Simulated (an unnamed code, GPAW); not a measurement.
# Accuracy in the optics of CdF2 (model structure), part 2 of 2

How far do the settings move the optical read-outs of CdF2 (model structure)? The cell was made here by substitution or stacking, whether or not such a phase is known. The cell is first relaxed with the unnamed code.

GPAW 26.7.0; DFT, LDA, plane-wave PAW (GPAW data sets), scalar-relativistic, RPA, optical limit.

So far. Step 3 (Ground state): There is a gap, 3.72 eV on this mesh (points off the mesh can give less), so no carriers' term is needed. Step 6 (Scissors of 2 eV): The static polarisability goes from 0.517 to 0.428 Å and the strongest peak goes from 15.3 to 17.3 eV.

## (8) Fewer bands

Transitions reach only as high as the empty bands summed, and the bands left out also lower the static response.

df.py reads:

```python
from gpaw.response.df import DielectricFunction

df = DielectricFunction('full.gpw', frequencies={'type': 'nonlinear', 'domega0': 0.03, 'omega2': 8},
                        ecut=50,
                        eta=0.2,
                        nbands=24,
                        truncation='2D',
                        txt='df.txt')
for direction in ['x']:
    df.get_polarizability(xc='RPA', direction=direction, filename=f'df_{direction}.csv')
```

On the command line:

```
> OMP_NUM_THREADS=1 python df.py
```

Numbers of over 12 decimals in the logs are rounded to 6 here.

Output:

```text
Using integrator: PointIntegrator
NonLinearFrequencyDescriptor(from 0.000 to 36.748 eV, 423 points)
Nonperiodic BCs:  [False False  True]
Using integrator: PointIntegrator
NonLinearFrequencyDescriptor(from 0.000 to 36.748 eV, 423 points)
Nonperiodic BCs:  [False False  True]

Calculating chi0 body with:
    Ground state adapter containing:
    Number of spins: 1
    Number of kpoints: 576
    Number of irreducible kpoints: 290
    Number of completely occupied states: 13
    Number of partially occupied states: 13

    Linear response parametrization:
    q_c: [0.0, 0.0, 0.0]
[...]
Calculating chi0 optical extensions with:
    Ground state adapter containing:
    Number of spins: 1
    Number of kpoints: 576
    Number of irreducible kpoints: 290
    Number of completely occupied states: 13
    Number of partially occupied states: 13

    Linear response parametrization:
    Number of frequency points: 423
    Planewave cutoff: 50.0
    Number of bands: 24
    Number of planewaves: 123
    Broadening (eta): 0.2
Integrating chi0 head and wings.

Symmetries of q_c:
    Direct symmetries (Uq -> q): 1
    Indirect symmetries (TUq -> q): 1
In total 2 allowed symmetries.

290 groups of equivalent kpoints. 49.652778% reduction.

Integral kind: spectral function wings
```

Read-outs, printed or worked out from the files:

```
static polarisability along x : 0.4508 Å
```

The runs together. Absorbance of the free sheet against photon energy; read off at these points:

| photon energy (eV) | base run (%) | fewer bands (%) |
| --- | --- | --- |
| 0.00 | 0 | 0 |
| 0.50 | 4.5e-4 | 4.4e-4 |
| 1.00 | 0.00187 | 0.00184 |
| 1.50 | 0.00447 | 0.00440 |
| 2.00 | 0.00869 | 0.00858 |
| 2.50 | 0.0155 | 0.0153 |
| 3.00 | 0.0271 | 0.0268 |
| 3.50 | 0.0515 | 0.0512 |
| 4.00 | 0.137 | 0.136 |
| 4.50 | 0.290 | 0.290 |
| 5.00 | 0.576 | 0.576 |
| 5.50 | 1.88 | 1.88 |
| 6.00 | 2.22 | - |
| 6.50 | 2.20 | - |
| 7.00 | 2.40 | - |
| 7.50 | 2.70 | - |
| 8.00 | 2.53 | - |
| 8.50 | 2.59 | - |
| 9.00 | 3.12 | - |
| 9.50 | 5.11 | - |
| 10.00 | 5.01 | - |
| 10.50 | 3.61 | - |
| 11.00 | 2.84 | - |
| 11.50 | 2.67 | - |
| 12.00 | 3.36 | - |
| 12.50 | 3.73 | - |
| 12.83 | 4.36 | - |
| 13.00 | 4.04 | - |
| 13.50 | 4.13 | - |
| 13.69 | 4.28 | - |
| 14.00 | 3.70 | - |
| 14.50 | 3.83 | - |
| 15.00 | 4.73 | - |
| 15.34 | 5.77 | - |
| 15.50 | 5.47 | - |
| 16.00 | 4.95 | - |
| 16.50 | 4.33 | - |
| 17.00 | 3.80 | - |
| 17.50 | 3.26 | - |
| 18.00 | 3.19 | - |
| 18.50 | 3.03 | - |
| 19.00 | 2.99 | - |
| 19.50 | 3.12 | - |
| 20.00 | 3.24 | - |
| 20.50 | 2.93 | - |
| 21.00 | 3.04 | - |
| 21.50 | 3.32 | - |
| 21.75 | 3.38 | - |
| 22.00 | 3.26 | - |

The static polarisability goes from 0.517 to 0.451 Å.

## (9) Broadening, 0.3 eV

Only the lines' width or shape changes, not the transitions.

Edit df.py of step 8 so:

```diff
@@ -4,4 +4,4 @@
                         ecut=50,
-                        eta=0.2,
-                        nbands=24,
+                        eta=0.3,
+                        nbands=48,
                         truncation='2D',
```

On the command line:

```
> OMP_NUM_THREADS=1 python df.py
```

Output:

```text
Using integrator: PointIntegrator
NonLinearFrequencyDescriptor(from 0.000 to 46.898 eV, 457 points)
Nonperiodic BCs:  [False False  True]
Using integrator: PointIntegrator
NonLinearFrequencyDescriptor(from 0.000 to 46.898 eV, 457 points)
Nonperiodic BCs:  [False False  True]

Calculating chi0 body with:
    Ground state adapter containing:
    Number of spins: 1
    Number of kpoints: 576
    Number of irreducible kpoints: 290
    Number of completely occupied states: 13
    Number of partially occupied states: 13

    Linear response parametrization:
    q_c: [0.0, 0.0, 0.0]
[...]
Calculating chi0 optical extensions with:
    Ground state adapter containing:
    Number of spins: 1
    Number of kpoints: 576
    Number of irreducible kpoints: 290
    Number of completely occupied states: 13
    Number of partially occupied states: 13

    Linear response parametrization:
    Number of frequency points: 457
    Planewave cutoff: 50.0
    Number of bands: 48
    Number of planewaves: 123
    Broadening (eta): 0.3
Integrating chi0 head and wings.

Symmetries of q_c:
    Direct symmetries (Uq -> q): 1
    Indirect symmetries (TUq -> q): 1
In total 2 allowed symmetries.

290 groups of equivalent kpoints. 49.652778% reduction.

Integral kind: spectral function wings
```

This step gave:

| Item | Value |
| --- | --- |
| static polarisability along x | 0.5164 Å |
| strongest absorbance peak | 15.35 eV |
| peak absorbance | 5.357 % |

The absorbance of the free sheet has structure finer than the step of the table below, so its rows give means over 1 eV, whole bins alone (the curve runs from 0 to 22.3 eV). Peaks (eV: height): base run 9.5: 5.19, 12.8: 4.37, 15.3: 5.77; broadening, 0.3 eV 9.7: 4.80, 15.3: 5.36.

The runs together. Absorbance of the free sheet against photon energy; means over each step:

| photon energy (eV) | base run (%) | broadening, 0.3 eV (%) |
| --- | --- | --- |
| 1 | 0.00207 | 0.00309 |
| 2 | 0.00911 | 0.0136 |
| 3 | 0.0291 | 0.0430 |
| 4 | 0.148 | 0.179 |
| 5 | 0.765 | 0.798 |
| 6 | 2.17 | 2.05 |
| 7 | 2.43 | 2.38 |
| 8 | 2.58 | 2.58 |
| 9 | 3.45 | 3.42 |
| 10 | 4.69 | 4.46 |
| 11 | 2.88 | 3.00 |
| 12 | 3.28 | 3.30 |
| 13 | 4.02 | 3.95 |
| 14 | 3.91 | 3.91 |
| 15 | 4.81 | 4.69 |
| 16 | 4.89 | 4.79 |
| 17 | 3.78 | 3.80 |
| 18 | 3.16 | 3.20 |
| 19 | 3.04 | 3.06 |
| 20 | 3.16 | 3.14 |
| 21 | 3.06 | 3.08 |

The static polarisability hardly moves (0.5167 to 0.5164 Å) and the strongest peak goes from 15.3 to 15.4 eV.

## (10) Coarser mesh, 18×18×1

A change of the response mesh tests the sum over the zone.

This step: DFT, LDA, plane-wave PAW (GPAW data sets), scalar-relativistic, bands at fixed density (GPAW 26.7.0).

nscf.py reads:

```python
from ase.dft.bandgap import bandgap
from gpaw import GPAW, FermiDirac

calc = GPAW('gs.gpw').fixed_density(kpts={'size': (18, 18, 1), 'gamma': True}, nbands=54, convergence={'bands': 48},
                                    occupations=FermiDirac(0.001), txt='nscf.txt')
print('gap (eV)', bandgap(calc, output=None)[0])
print('direct gap (eV)', bandgap(calc, direct=True, output=None)[0])
print('top band over the Fermi level (eV)', min(calc.get_eigenvalues(kpt=k)[47] for k in range(len(calc.get_ibz_k_points()))) - calc.get_fermi_level())
calc.write('full.gpw', mode='all')
```

On the command line:

```
> OMP_NUM_THREADS=1 python nscf.py
```

Output:

```text
Diagonalizing LCAO Hamiltonian
Converting LCAO to pw mode
convergence criteria:
- Maximum integral of absolute [eigenst]ate change: 4e-08 eV^2 / valence electron
maximum number of iterations: 150

SCF iterations
|iter     |      energy | eigst |  dens |
|iter:   1||             | +3.42 |       |
|iter:   2||             | +2.04 |       |
|iter:   3||             | +1.02 |       |
[...]
|iter:   9||             | -3.96 |       |
|iter:  10||             | -4.51 |       |
```

The run was cut off at its time limit.

## (11) Runs side by side

Missteps, static runs and runs along another axis are left out of this table.

Results by setting:

| no. | run | static polarisability along x (Å) |
| --- | --- | --- |
| 1 | dielectric function, RPA | 0.5167 |
| 2 | scissors of 2 eV | 0.4284 |
| 3 | fewer bands | 0.4508 |
| 4 | broadening, 0.3 eV | 0.5164 |

## (12) Outcome

| Item | Value |
| --- | --- |
| static polarisability along x | 0.517 Å |
| strongest absorbance peak | 15.3 eV |
| peak absorbance | 5.78 % |

**Reading.** The static polarisability, missteps apart, moves most in “scissors of 2 eV” (-17 %) and “fewer bands” (-13 %). It changes by under 1 % in “broadening, 0.3 eV”. In the base run the highest peak of the absorbance is 5.8 % of normally incident light, at 15.32 eV (E ∥ x, up to 22 eV). Across the runs of step 11 the static polarisability along x runs from 0.428 Å (scissors of 2 eV) to 0.517 Å (dielectric function, RPA). Excitons and phonon-assisted transitions are missing; LDA gaps are as a rule too small, which pulls the onset down and the polarisability up. The sum runs over mesh points, so small or evenly spaced maxima can still be ripples of the mesh. The curves end at 22 eV, about where the summed bands run out. GPAW gives the polarisability directly, with the Coulomb interaction cut off across the sheet. In this version of GPAW the matrix elements of the optical limit are incomplete, which can lower ε − 1 by up to a tenth where first-row anions or d states rule, and shift it by more in d metals. Besides steps told in other documents, this task had 1 step that ran out of time; those not told in a step above aren't shown.

[Machine, clock and banner lines and Python warnings are left out of the logs.]

[Logs are printed without paths, hosts, clocks, repeated set-up lines and the standing remarks that a program may print on its own settings, such as how far it seeks lower states.]

[Hosts, paths, dates, database ids (printed as entryN), source tags and the programs' standing remarks are cut or masked in the printed files.]
